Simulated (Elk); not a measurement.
## RbCl (Pm-3m): optical spectra by all-electron TDDFT kernels and BSE

Aim: the absorption spectrum of RbCl (Pm-3m) from independent particles, RPA, two TDDFT kernels and the Bethe-Salpeter equation.

Program: Elk 11.2.3 (patched build). Level of theory: LDA with a scissors shift, linear response and BSE, all-electron APW+lo. Results are calculated unless marked as measured.

## 1. Set-up

The structure is cubic, space group Pm-3m (No. 221). Conventional cell: a = 3.936 Å, b = 3.936 Å, c = 3.936 Å, α = 90.00°, β = 90.00°, γ = 90.00°. Nearest to Rb lie 8 Cl at 3.41 Å. Nearest to Cl lie 8 Rb at 3.41 Å. Farther neighbours and most contacts between anions are not listed.

The cell and positions are those that the Materials Project relaxed with its own functionals (PBE, PBE+U or r2SCAN), kept fixed. This is not the form that RbCl usually takes at ambient conditions.

## 2. Ground state

elk.in reads:

```
tasks
  0

xctype
  3

rgkmax
  8.5

gmaxvr
  18.0

lmaxapw
  10

lmaxo
  8

nxlo
  2

lorbcnd
  .true.

autolinengy
  .true.

tshift
  .false.

ngridk
  6 6 6

swidth
  0.0005

maxscl
  80

sppath
  './'

avec
  7.4379062985 0.0000000000 0.0000000000
  0.0000000000 7.4379062985 0.0000000000
  0.0000000000 0.0000000000 7.4379062985

atoms
  2
  'Rb.in'
  1
  0.0000000000 0.0000000000 0.0000000000
  'Cl.in'
  1
  0.5000000000 0.5000000000 0.5000000000
```

Started as:

```bash
OMP_NUM_THREADS=4 elk > log
```

Numbers of over 12 decimals in the logs are rounded to 6 here.

The log of the run:

```text
┌─────────────────────────┐
│ Elk code version 11.2.3 │
└─────────────────────────┘

All units are atomic (Hartree, Bohr, etc.)

┌─────────────────────────────────────────────────┐
│ Ground-state run starting from atomic densities │
└─────────────────────────────────────────────────┘

Lattice vectors :
   7.437906298       0.000000000       0.000000000
   0.000000000       7.437906298       0.000000000
   0.000000000       0.000000000       7.437906298

Reciprocal lattice vectors :
  0.8447518771       0.000000000       0.000000000
   0.000000000      0.8447518771       0.000000000
   0.000000000       0.000000000      0.8447518771

Unit cell volume      :    411.4832001
Brillouin zone volume :   0.6028197831

Muffin-tin inner radius fraction :   0.1000000000E-01

Nuclei treated as point charges

Species : 1 (Rb)
 parameters loaded from : Rb.in
 name : rubidium
 nuclear charge    :   -37.00000000
 electronic charge :    37.00000000
 atomic mass :    155798.2686
 muffin-tin radius :    2.600000000
 number of radial points in muffin-tin :    597
 inner part over the whole radius :   0.9947532429E-02
 number on inner part of muffin-tin    :    424
 approximate nuclear radius :   0.7999050501E-04
 number of mesh points to nuclear radius :    207
 atomic positions (lattice), magnetic fields (Cartesian) :
  1 :   0.00000000  0.00000000  0.00000000    0.00000000  0.00000000  0.00000000

Species : 2 (Cl)
 parameters loaded from : Cl.in
 name : chlorine
 nuclear charge    :   -17.00000000
 electronic charge :    17.00000000
 atomic mass :    64626.86550
 muffin-tin radius :    2.200000000
 number of radial points in muffin-tin :    397
 inner part over the whole radius :   0.9992010025E-02
 number on inner part of muffin-tin    :    278
 approximate nuclear radius :   0.6305718926E-04
 number of mesh points to nuclear radius :    127
 atomic positions (lattice), magnetic fields (Cartesian) :
  1 :   0.50000000  0.50000000  0.50000000    0.00000000  0.00000000  0.00000000

Total number of atoms per unit cell :    2
Total muffin-tin volume :    118.2244147
 ratio of muffin-tin to unit cell volume :   0.2873128592

Spin treatment :
 spin-unpolarised

Number of Bravais lattice symmetries :   48
Number of crystal symmetries         :   48
Crystal has inversion symmetry
Real symmetric eigensolver will be used

k-point grid :      6     6     6
k-point offset :    0.000000000       0.000000000       0.000000000
k-point set is reduced with full crystal symmetry group
Total number of k-points :       20

Muffin-tin radius times maximum |G+k| :    8.500000000
 using average radius
Maximum |G+k| for APW functions       :    3.541666667
Maximum (1/2)|G+k|²                   :    6.271701389
Maximum |G| for potential and density :    18.00000000
Constant for pseudocharge density :   12
 order of it for each species :   19  19
[...]
│ Loop number : 1 │
└─────────────────┘

Energies :
 Fermi                       :    -0.111063
 sum of occupied eigenvalues :     -2011.6593499030
 electron kinetic            :      3523.7509743862
 core electron kinetic       :      3465.7848812283
 Coulomb                     :     -6838.1429374684
 Coulomb potential           :     -5365.8478417170
 nuclear-nuclear             :     -384.05126671371
 electron-nuclear            :     -7547.7273036664
 Hartree                     :      1093.6356329117
 Madelung                    :     -4155.2190166099
 xc potential                :     -169.56248257226
 exchange                    :     -119.52333344151
 correlation                 :     -4.717282
 electron entropic           :    -0.10725780632344E-11
 total energy                :     -3438.6325781729

Difference between fixed linearisation and Fermi energies (dlefe) :  -0.1425636689

Density of states at Fermi energy :   0.1999517162E-06
 (states/Hartree/unit cell)

Estimated indirect band gap :   0.2041908432
 from k-point 10 to k-point 1
Estimated direct band gap   :   0.2058153506
 at k-point 1

Charges :
 core                        :    38.00000000
 valence                     :    16.00000000
 interstitial                :    2.836924318
 muffin-tins (core leakage)
  species : 1 (Rb)
   atom 1                    :    35.32255603     (  0.9004642921E-04)
  species : 2 (Cl)
   atom 1                    :    15.84051965     (  0.7587233444E-05)
 total in muffin-tins        :    51.16307568
 total calculated charge     :    53.99991653
 total charge                :    54.00000000
 error                       :   0.8346775412E-04

[... loops left out ...]

┌──────────────────┐
│ Loop number : 15 │
└──────────────────┘

Energies :
 Fermi                       :     0.36936951043687E-01
 sum of occupied eigenvalues :     -2006.3312195755
 electron kinetic            :      3523.7481707260
 core electron kinetic       :      3465.9112073270
 Coulomb                     :     -6837.8570453735
 Coulomb potential           :     -5365.6213704157
 nuclear-nuclear             :     -384.05126671371
 electron-nuclear            :     -7547.4076030019
 Hartree                     :      1093.6018243421
 Madelung                    :     -4155.0463601656
 xc potential                :     -164.45801988573
 exchange                    :     -119.45849206069
 correlation                 :     -4.713799
 electron entropic           :    -0.10408738969437E-11
 total energy                :     -3438.2811660732

Difference between fixed linearisation and Fermi energies (dlefe) :  -0.1800606187

Density of states at Fermi energy :   0.1999513573E-06
 (states/Hartree/unit cell)

Estimated indirect band gap :   0.1663035744
 from k-point 10 to k-point 1
Estimated direct band gap   :   0.1698225200
 at k-point 1

Charges :
 core                        :    38.00000000
 valence                     :    16.00000000
 interstitial                :    2.983653425
 muffin-tins (core leakage)
  species : 1 (Rb)
   atom 1                    :    35.38469957     (  0.8748498972E-04)
  species : 2 (Cl)
   atom 1                    :    15.63164701     (  0.7629777055E-05)
 total in muffin-tins        :    51.01634657
 total calculated charge     :    53.99991936
 total charge                :    54.00000000
 error                       :   0.8064350049E-04

┌──────────────────────────────┐
│ Self-consistent loop stopped │
└──────────────────────────────┘

Wrote STATE.OUT
```

Elapsed: 7.8 s, on 4 threads of Arm Neoverse V2, shared host; peak memory 0.18 GiB; 23 s of CPU time.

Gap 4.53 eV, least direct gap 4.62 eV on this mesh.

## 3. TB09 potential

The TB09 potential is fitted to give wider gaps than a GGA at the cost of a density functional; the difference of the two least direct gaps sets the scissors shift.

Changes to elk.in since step 2:

```diff
@@ -4,3 +4,3 @@
 xctype
-  3
+  100 208 12
 
@@ -18,9 +18,3 @@
 
-nxlo
-  2
-
 lorbcnd
-  .true.
-
-autolinengy
   .true.
@@ -37,3 +31,12 @@
 maxscl
-  80
+  35
+
+mixtype
+  3
+
+epspot
+  1.e-5
+
+epsengy
+  1.0
```

Started as:

```bash
OMP_NUM_THREADS=4 elk > log
```

The log of the run:

```text
┌─────────────────────────┐
│ Elk code version 11.2.3 │
└─────────────────────────┘

All units are atomic (Hartree, Bohr, etc.)

┌─────────────────────────────────────────────────┐
│ Ground-state run starting from atomic densities │
└─────────────────────────────────────────────────┘

Lattice vectors :
   7.437906298       0.000000000       0.000000000
   0.000000000       7.437906298       0.000000000
   0.000000000       0.000000000       7.437906298

Reciprocal lattice vectors :
  0.8447518771       0.000000000       0.000000000
[...]
valence                     :    16.00000000
 interstitial                :    2.650261873
 muffin-tins (core leakage)
  species : 1 (Rb)
   atom 1                    :    35.48525960     (  0.8646917381E-04)
  species : 2 (Cl)
   atom 1                    :    15.86447853     (  0.1425737571E-04)
 total in muffin-tins        :    51.34973813
 total calculated charge     :    53.99991523
 total charge                :    54.00000000
 error                       :   0.8476856200E-04

Tran-Blaha '09 constant c :    1.367137922

┌──────────────────────────────┐
│ Self-consistent loop stopped │
└──────────────────────────────┘

Wrote STATE.OUT
[key lines of the parts left out:]
total energy                :     -3313.6104094322
```

It took 38 s on 4 threads; peak memory 0.2 GiB.

Gap 7.52 eV, least direct gap 7.59 eV on this mesh. The potential's own target was not met, but the gap had settled. The shift taken is 2.966 eV.

## 4. Shifted mesh for spectra

Spectra converge faster on a mesh shifted off the symmetry points, so the states are solved again there.

Changes to elk.in since step 3:

```diff
@@ -4,3 +4,3 @@
 xctype
-  100 208 12
+  3
 
@@ -18,3 +18,9 @@
 
+nxlo
+  2
+
 lorbcnd
+  .true.
+
+autolinengy
   .true.
@@ -25,3 +31,3 @@
 ngridk
-  6 6 6
+  4 4 4
 
@@ -31,12 +37,9 @@
 maxscl
-  35
+  80
 
-mixtype
-  3
+vkloff
+  0.05 0.15 0.25
 
-epspot
-  1.e-5
-
-epsengy
-  1.0
+nempty
+  10
```

Started as:

```bash
OMP_NUM_THREADS=4 elk > log
```

The log of the run:

```text
┌─────────────────────────┐
│ Elk code version 11.2.3 │
└─────────────────────────┘

All units are atomic (Hartree, Bohr, etc.)

┌─────────────────────────────────────────────────┐
│ Ground-state run starting from atomic densities │
└─────────────────────────────────────────────────┘

Lattice vectors :
   7.437906298       0.000000000       0.000000000
   0.000000000       7.437906298       0.000000000
   0.000000000       0.000000000       7.437906298

Reciprocal lattice vectors :
  0.8447518771       0.000000000       0.000000000
[...]
Charges :
 core                        :    38.00000000
 valence                     :    16.00000000
 interstitial                :    2.983476457
 muffin-tins (core leakage)
  species : 1 (Rb)
   atom 1                    :    35.38467956     (  0.8748444451E-04)
  species : 2 (Cl)
   atom 1                    :    15.63184398     (  0.7630230083E-05)
 total in muffin-tins        :    51.01652354
 total calculated charge     :    53.99991981
 total charge                :    54.00000000
 error                       :   0.8019400865E-04

┌──────────────────────────────┐
│ Self-consistent loop stopped │
└──────────────────────────────┘

Wrote STATE.OUT
[key lines of the parts left out:]
total energy                :     -3438.2811369694
```

The job ended after 19 s (4 threads; peak memory 0.22 GiB; 67 s of CPU time).

Gap 4.68 eV, least direct gap 4.77 eV on this mesh.

## 5. Independent particles

The simplest spectrum: a sum over transitions, no local fields.

Changes to elk.in since step 4:

```diff
@@ -1,3 +1,4 @@
 tasks
-  0
+  120
+  121
 
@@ -33,8 +34,2 @@
 
-swidth
-  0.0005
-
-maxscl
-  80
-
 vkloff
@@ -44,2 +39,20 @@
   10
+
+swidth
+  0.00551
+
+scissor
+  0.10899
+
+gmaxrf
+  2.5
+
+wplot
+  331 100 0
+  0.0 0.6096
+
+optcomp
+  1 1
+  2 2
+  3 3
```

Started as:

```bash
OMP_NUM_THREADS=4 elk > log
```

The log of the run:

```text
┌─────────────────────────────────┐
│ Elk code version 11.2.3 started │
└─────────────────────────────────┘

┌────────────────────┐
│ Current task : 120 │
└────────────────────┘

Info(genpmat): 1 of 64 k-points
Info(genpmat): 2 of 64 k-points
[... further progress lines ...]

Info(writepmat):
 momentum matrix elements written to file PMAT.OUT

┌────────────────────┐
│ Current task : 121 │
└────────────────────┘
Info(dielectric): 2 of 64 k-points
Info(dielectric): 4 of 64 k-points
[... further progress lines ...]

Info(dielectric):
 dielectric tensor written to EPSILON_ij.OUT
 optical conductivity written to SIGMA_ij.OUT
 for components
  i = 1, j = 1
  i = 2, j = 2
  i = 3, j = 3

┌──────────────────┐
│ Elk code stopped │
└──────────────────┘
```

Wall time 1.3 s (4 threads); peak memory 0.12 GiB; 4.1 s of CPU time.

ε(0) = 2.56, tallest peak 4.34 at 12.83 eV.

## 6. RPA with local fields

Local fields come in through the Hartree kernel.

Changes to elk.in since step 5:

```diff
@@ -1,4 +1,3 @@
 tasks
-  120
-  121
+  320
 
@@ -47,3 +46,3 @@
 gmaxrf
-  2.5
+  1.5
 
@@ -57,2 +56,5 @@
   3 3
+
+fxctype
+  1
```

Started as:

```bash
OMP_NUM_THREADS=4 elk > log
```

The log of the run:

```text
┌─────────────────────────────────┐
│ Elk code version 11.2.3 started │
└─────────────────────────────────┘

┌────────────────────┐
│ Current task : 320 │
└────────────────────┘
Info(tddftlr): 1 of 64 k-points
Info(tddftlr): 2 of 64 k-points
[... further progress lines ...]

Info(tddftlr):
 Dielectric tensor written to EPSILON_TDDFT_ij.OUT
 Inverse written to EPSINV_TDDFT_ij.OUT
 Macroscopic part written to EPSM_TDDFT_ij.OUT
 for components
  i = 1, j = 1
  i = 2, j = 2
  i = 3, j = 3

 Faraday angle parameters Δδ and Δβ written to FARADAY.OUT
 MOKE Kerr angle written to KERR_TDDFT.OUT
 Magnetic linear dichroism (MLD) spectrum written to MLD.OUT

 Note that the q-vector is zero and therefore the head of the
 tensor is a 3 × 3 matrix and the wings are 3 × ngrf matrices

┌──────────────────┐
│ Elk code stopped │
└──────────────────┘
```

Elapsed: 4.2 s, on 4 threads; peak memory 0.15 GiB.

ε(0) = 2.26, tallest peak 3.03 at 10.22 eV.

## 7. Bootstrap kernel

The bootstrap kernel is long-ranged and tied to the screening, and can bind an exciton.

Changes to elk.in since step 6:

```diff
@@ -58,3 +58,3 @@
 fxctype
-  1
+  210
```

Started as:

```bash
OMP_NUM_THREADS=4 elk > log
```

The log of the run:

```text
┌─────────────────────────────────┐
│ Elk code version 11.2.3 started │
└─────────────────────────────────┘

┌────────────────────┐
│ Current task : 320 │
└────────────────────┘
Info(tddftlr): 1 of 64 k-points
Info(tddftlr): 2 of 64 k-points
[... further progress lines ...]
Info(tddftlr): done 10 bootstrap iterations
 head of matrix v⁻¹⸍² f_xc v⁻¹⸍² :   0.2791911394
  multiplied by -4π gives α :   -3.508419330
Info(tddftlr): done 20 bootstrap iterations
 head of matrix v⁻¹⸍² f_xc v⁻¹⸍² :   0.2791248524
  multiplied by -4π gives α :   -3.507586342

Info(tddftlr):
 Dielectric tensor written to EPSILON_TDDFT_ij.OUT
 Inverse written to EPSINV_TDDFT_ij.OUT
 Macroscopic part written to EPSM_TDDFT_ij.OUT
 for components
  i = 1, j = 1
  i = 2, j = 2
  i = 3, j = 3

 Faraday angle parameters Δδ and Δβ written to FARADAY.OUT
 MOKE Kerr angle written to KERR_TDDFT.OUT
 Magnetic linear dichroism (MLD) spectrum written to MLD.OUT

 Note that the q-vector is zero and therefore the head of the
 tensor is a 3 × 3 matrix and the wings are 3 × ngrf matrices

┌──────────────────┐
│ Elk code stopped │
└──────────────────┘
```

Wall time 4.5 s (4 threads); peak memory 0.15 GiB.

ε(0) = 2.68, tallest peak 6.25 at 9.37 eV.

## 8. Adiabatic LDA kernel

A local kernel lacks the 1/q² term that binds excitons in a solid.

Changes to elk.in since step 7:

```diff
@@ -58,3 +58,3 @@
 fxctype
-  210
+  3
```

Started as:

```bash
OMP_NUM_THREADS=4 elk > log
```

The log of the run:

```text
┌─────────────────────────────────┐
│ Elk code version 11.2.3 started │
└─────────────────────────────────┘

┌────────────────────┐
│ Current task : 320 │
└────────────────────┘
Info(tddftlr): 1 of 64 k-points
Info(tddftlr): 3 of 64 k-points
[... further progress lines ...]

Info(tddftlr):
 Dielectric tensor written to EPSILON_TDDFT_ij.OUT
 Inverse written to EPSINV_TDDFT_ij.OUT
 Macroscopic part written to EPSM_TDDFT_ij.OUT
 for components
  i = 1, j = 1
  i = 2, j = 2
  i = 3, j = 3

 Faraday angle parameters Δδ and Δβ written to FARADAY.OUT
 MOKE Kerr angle written to KERR_TDDFT.OUT
 Magnetic linear dichroism (MLD) spectrum written to MLD.OUT

 Note that the q-vector is zero and therefore the head of the
 tensor is a 3 × 3 matrix and the wings are 3 × ngrf matrices

┌──────────────────┐
│ Elk code stopped │
└──────────────────┘
```

It took 6.2 s on 4 threads; peak memory 0.15 GiB; 18 s of CPU time.

ε(0) = 2.38, tallest peak 3.44 at 12.98 eV.

## 9. Inverse dielectric matrix

The static inverse dielectric matrix screens the electron-hole attraction in the next steps.

Changes to elk.in since step 8:

```diff
@@ -1,3 +1,3 @@
 tasks
-  320
+  180
 
@@ -46,3 +46,3 @@
 gmaxrf
-  1.5
+  2.5
 
@@ -56,5 +56,2 @@
   3 3
-
-fxctype
-  3
```

Started as:

```bash
OMP_NUM_THREADS=4 elk > log
```

The log of the run:

```text
┌─────────────────────────────────┐
│ Elk code version 11.2.3 started │
└─────────────────────────────────┘

┌────────────────────┐
│ Current task : 180 │
└────────────────────┘

Info(epsinv): 1 of 10 q-points
Info(epsinv): 2 of 10 q-points
[... further progress lines ...]

Info(writeepsinv):
 inverse RPA dielectric function, ϵ⁻¹(G,G',q,w), written to EPSINV.OUT

┌──────────────────┐
│ Elk code stopped │
└──────────────────┘
```

It took 60 s on 4 threads; peak memory 0.15 GiB; 3.9 min of CPU time.

## 10. BSE

Light makes an electron and a hole together. The Bethe-Salpeter equation adds their screened attraction and their exchange, in a window of bands around the gap.

Changes to elk.in since step 9:

```diff
@@ -1,3 +1,5 @@
 tasks
-  180
+  185
+  186
+  187
 
@@ -57,2 +59,8 @@
 
+nvbse
+  3
+
+ncbse
+  3
+
 sppath
```

Started as:

```bash
OMP_NUM_THREADS=4 elk > log
```

The log of the run:

```text
┌─────────────────────────────────┐
│ Elk code version 11.2.3 started │
└─────────────────────────────────┘

┌────────────────────┐
│ Current task : 185 │
└────────────────────┘

Info(writehmlbse): setting up BSE Hamiltonian matrix
Info(hmlxbse): 1 of 64 k-points
Info(hmlxbse): 2 of 64 k-points
[... further progress lines ...]

Info(writehmlbse): BSE Hamiltonian matrix written to HMLBSE.OUT

┌────────────────────┐
│ Current task : 186 │
└────────────────────┘
Info(writeevbse): diagonalising the BSE Hamiltonian matrix

Info(writeevbse):
 BSE eigenvectors and eigenvalues written to EVBSE.OUT
 BSE eigenvalues written to EIGVAL_BSE.OUT

┌────────────────────┐
│ Current task : 187 │
└────────────────────┘

Info(dielectric_bse):
 dielectric tensor written to EPSILON_BSE_ij.OUT
 for components
  i = 1, j = 1
  i = 2, j = 2
  i = 3, j = 3

┌──────────────────┐
│ Elk code stopped │
└──────────────────┘
```

Wall time 40 s (4 threads); peak memory 0.16 GiB; 2.8 min of CPU time.

ε(0) = 1.90, tallest peak 4.48 at 8.62 eV; lowest state 6.586 eV.

The ε₂, BSE has structure finer than the step of the table below, so its rows give means over 0.5 eV, whole bins alone (the curve runs from 0 to 16.5 eV). Peaks (eV: height): 6.62: 4.25, 7.47: 3.83, 8.62: 4.48.

Broadening 0.15 eV; scissors 2.97 eV from TB09; shifted mesh; transition window only; mean of xx, yy and zz. Limits: finite bands, cutoff and mesh; coarse k mesh; exciton not shown settled in the k mesh. Table of ε₂, BSE by photon energy; means over each step:

| photon energy (eV) | ε₂, BSE |
| --- | --- |
| 0.5 | 0.00215 |
| 1.0 | 0.00442 |
| 1.5 | 0.00694 |
| 2.0 | 0.00987 |
| 2.5 | 0.0135 |
| 3.0 | 0.0181 |
| 3.5 | 0.0244 |
| 4.0 | 0.0336 |
| 4.5 | 0.0483 |
| 5.0 | 0.0750 |
| 5.5 | 0.136 |
| 6.0 | 0.373 |
| 6.5 | 2.57 |
| 7.0 | 1.62 |
| 7.5 | 3.45 |
| 8.0 | 2.85 |
| 8.5 | 3.40 |
| 9.0 | 1.75 |
| 9.5 | 1.38 |
| 10.0 | 1.57 |
| 10.5 | 1.54 |
| 11.0 | 0.782 |
| 11.5 | 0.636 |
| 12.0 | 0.312 |
| 12.5 | 0.128 |
| 13.0 | 0.0496 |
| 13.5 | 0.0318 |
| 14.0 | 0.0234 |
| 14.5 | 0.0182 |
| 15.0 | 0.0147 |
| 15.5 | 0.0122 |
| 16.0 | 0.0102 |

(Continued in part 2 of 2.)

[Paths, hosts, dates, memory and timing lines, banners, echoed tables and standing remarks are left out of the program output.]

[Logs are printed without paths, hosts, clocks, repeated set-up lines and the standing remarks that a program may print on its own settings, such as how far it seeks lower states.]

[Runs of the session that timed out or met a known fault of the program may be left out.]

[Hosts, paths, dates, database ids (printed as entryN), source tags and the programs' standing remarks are cut or masked in the printed files.]
